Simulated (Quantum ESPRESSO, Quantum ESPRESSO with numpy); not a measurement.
# ScHO2: deformation potentials from strained cells, part 2 of 2

What does a small strain do to the gap and valleys of ScHO2? The cell was relaxed beforehand at this level; its volume lies 3.6 % under that of the starting entry.

Quantum ESPRESSO 7.5; DFT PBEsol, scalar-relativistic, plane waves, PseudoDojo norm-conserving pseudopotentials.

So far. Step 2 (Ground state): At this level the gap is 4.10 eV on the k-mesh of the self-consistent run, which can miss the band edges. Step 3 (Effective masses): The refined gap is 4.064 eV, 31 meV under the value on the ground-state mesh, which misses an extremum.

### 14. Ground state of the strained cell: along z, -1 %

The cell differs from the one that the last finished run ended in (a 4.881 → 4.799 Å, b 4.881 → 4.799 Å, c 4.881 → 4.799 Å, α 38.2 → 38.9°, β 38.2 → 38.9°, γ 38.2 → 38.9°).

relax.in

```
 &control
    calculation='relax',
    prefix='x',
    outdir='./tmp',
    pseudo_dir='./pseudo',
    tprnfor=.true.,
    tstress=.true.,
    forc_conv_thr=1.5d-04,
    etot_conv_thr=1.0d-06,
    nstep=40,
 /
 &system
    ibrav=0,
    nat=4,
    ntyp=3,
    ecutwfc=84.0,
    occupations='fixed',
    nbnd=14,
 /
 &electrons
    conv_thr=1.0d-10,
    mixing_beta=0.7,
    electron_maxstep=100,
 /
 &ions
 /
ATOMIC_SPECIES
 Sc     44.9559  Sc.upf
 H       1.0080  H.upf
 O      15.9990  O.upf
CELL_PARAMETERS angstrom
     1.596890184    0.921964978    4.430335322
    -1.596890184    0.921964978    4.430335322
     0.000000000   -1.843929955    4.430335322
ATOMIC_POSITIONS crystal
 Sc     0.000000000   0.000000000   0.000000000
 H      0.500000000   0.500000000   0.500000000
 O      0.590020012   0.590020012   0.590020012
 O      0.409979988   0.409979988   0.409979988
K_POINTS automatic
 6 6 6 0 0 0
```

The run is started by

```bash
$ OMP_NUM_THREADS=1 mpirun -n 4 pw.x -nk 4 -in relax.in > relax.out
```

Run time: 55 s. Hardware: 4 MPI ranks of Arm Neoverse V1, shared host; peak memory 0.17 GiB; 3.7 min of CPU time.

### 15. Strained cell: along z, -1 %

bands.in

```
 &control
  verbosity = 'high'
    calculation='bands',
    prefix='x',
    outdir='./tmp',
    pseudo_dir='./pseudo',
 /
 &system
  nbnd = 19
    ibrav=0,
    nat=4,
    ntyp=3,
    ecutwfc=84.0,
    occupations='fixed',
 /
 &electrons
  diago_full_acc = .true.
  diago_thr_init = 1.0d-9
    conv_thr=1.0d-10,
    mixing_beta=0.7,
    electron_maxstep=100,
 /
 ATOMIC_SPECIES
 Sc     44.9559  Sc.upf
 H       1.0080  H.upf
 O      15.9990  O.upf
CELL_PARAMETERS angstrom
     1.596890184    0.921964978    4.430335322
    -1.596890184    0.921964978    4.430335322
     0.000000000   -1.843929955    4.430335322
ATOMIC_POSITIONS crystal
 Sc     0.000000000   0.000000000   0.000000000
 H      0.500000000   0.500000000   0.500000000
 O      0.590286500   0.590286500   0.590286500
 O      0.409713500   0.409713500   0.409713500
K_POINTS crystal
 9
   0.000000000  0.500000000  0.500000000 1
   0.500000000  0.000000000  0.500000000 1
   0.500000000  0.500000000  0.000000000 1
   0.002382445 -0.127970960  0.125636139 1
   0.002382445  0.125636139 -0.127970960 1
  -0.127970960  0.002382445  0.125636139 1
   0.125636139  0.002382445 -0.127970960 1
  -0.127970960  0.125636139  0.002382445 1
   0.125636139 -0.127970960  0.002382445 1
```

The run is started by

```bash
$ OMP_NUM_THREADS=1 mpirun -n 4 pw.x -nk 4 -in bands.in > bands.out
```

Elapsed: 4.7 s, on 4 MPI ranks; peak memory 0.17 GiB; 18 s of CPU time.

From the highest filled level of the list; bands 1 to 12 are filled. Levels at the listed points:

```csv
k1,k2,k3,band 10 (eV),band 11 (eV),band 12 (eV),band 13 (eV),band 14 (eV),band 15 (eV)
0,0.5,0.5,-1.796,-1.385,-0.7525,4.088,5.818,6.168
0.5,0,0.5,-1.796,-1.385,-0.7525,4.088,5.818,6.168
0.5,0.5,0,-1.796,-1.385,-0.7525,4.088,5.818,6.168
0.0024,-0.128,0.1256,-1.798,-1.162,0,4.779,5.008,5.635
0.0024,0.1256,-0.128,-1.798,-1.162,0,4.779,5.008,5.635
-0.128,0.0024,0.1256,-1.798,-1.162,0,4.779,5.008,5.635
0.1256,0.0024,-0.128,-1.798,-1.162,0,4.779,5.008,5.635
-0.128,0.1256,0.0024,-1.798,-1.162,0,4.779,5.008,5.635
0.1256,-0.128,0.0024,-1.798,-1.162,0,4.779,5.008,5.635
```

### 16. Deformation potentials

Levels of different cells share no zero. Differences between bands need none; single edges are taken against the potential at the nuclei and a deep semicore band.

This step: DFT PBEsol, scalar-relativistic, plane waves, PseudoDojo norm-conserving pseudopotentials (Quantum ESPRESSO with numpy post-processing).

This step gave:

```
modulus for uniform scaling (Voigt)     : 167.9 GPa
conduction volume potential             : 2.779 eV, from the deepest semicore band
valence volume potential                : 4.586 eV, from the deepest semicore band
longitudinal constants                  : 278.5, 278.5, 394.6 GPa, along x, y and z of the run's Cartesian frame, ions relaxed
effective acoustic potentials           : 3.47, 4.48 eV, electrons and holes, as the scattering model takes them: the volume part, with a shear part where a uniaxial potential or b and d were obtained; below cubic symmetry the r.m.s. over the strain directions that were run, each counted once
bulk modulus                            : 163.6 GPa
volume deformation potential of the gap : -1.808 eV, dE_gap/dlnV
pressure coefficient of the gap         : 10.4 meV/GPa
```

Central differences at +-0.01; hydro per unit volume strain; mean over a degenerate set; potential at the nuclei: smooth potential under a Gaussian of 0.2 Å, mean over atoms; neither reference gives absolute potentials. Deformation, by row:

```csv
strain,band,point,kx (Å⁻¹),ky (Å⁻¹),kz (Å⁻¹),"dE/d(strain), from the electrostatic potential at the nuclei (eV)",the same from the deepest semicore band (eV),lowest branch less the mean (eV),highest branch less the mean (eV)
hydro,conduction,F,-0.984,-0.568,0.468,-0.944,2.779,-,-
hydro,valence,"(0,0.13,-0.13)",0.256,-0.428,0,0.863,4.586,-,-
xx,conduction,F,-0.984,-0.568,0.468,0.231,4.333,-,-
xx,conduction,F,0,1.136,0.468,1.453,5.555,-,-
xx,valence,"(0,0.13,-0.13)",0.256,-0.428,0,2.182,6.284,-,-
xx,valence,"(0,0.13,-0.13)",-0.242,0.436,0,2.219,6.321,-,-
xx,valence,"(0,0.13,-0.13)",-0.499,-0.008,0,1.877,5.979,-,-
zz,conduction,F,-0.984,-0.568,0.468,-4.055,-1.124,-,-
zz,valence,"(0,0.13,-0.13)",0.256,-0.428,0,-1.613,1.318,-,-
```

One per cent more volume, by uniform scaling, moves the gap of 4.06 eV by -18 meV.

### 17. What came out

- modulus for uniform scaling (Voigt): 167.9 GPa
- conduction volume potential: 2.779 eV, from the deepest semicore band
- valence volume potential: 4.586 eV, from the deepest semicore band
- longitudinal constants: 278.5, 278.5, 394.6 GPa, along x, y and z of the run's Cartesian frame, ions relaxed
- effective acoustic potentials: 3.47, 4.48 eV, electrons and holes, as the scattering model takes them: the volume part, with a shear part where a uniaxial potential or b and d were obtained; below cubic symmetry the r.m.s. over the strain directions that were run, each counted once
- bulk modulus: 163.6 GPa
- volume deformation potential of the gap: -1.808 eV, dE_gap/dlnV
- pressure coefficient of the gap: 10.4 meV/GPa

The gap changes by -1.81 eV per unit of uniform volume strain, and by 10 meV per GPa of hydrostatic pressure. Uniform shrinking of the cell opens the gap. Differences between bands need no reference. Shifts of a single edge depend on the reference, and neither one used here is absolute. Below cubic symmetry pressure strains the axes unequally, so the pressure coefficient is built from the potentials along the axes and differs from −a/B.

[Launcher and loader lines and one remark on files are left out of these logs.]

[Logs are printed without paths, hosts, clocks, repeated set-up lines and the standing remarks that a program may print on its own settings, such as how far it seeks lower states.]

[Hosts, paths, dates, database ids (printed as entryN), source tags and the programs' standing remarks are cut or masked in the printed files.]
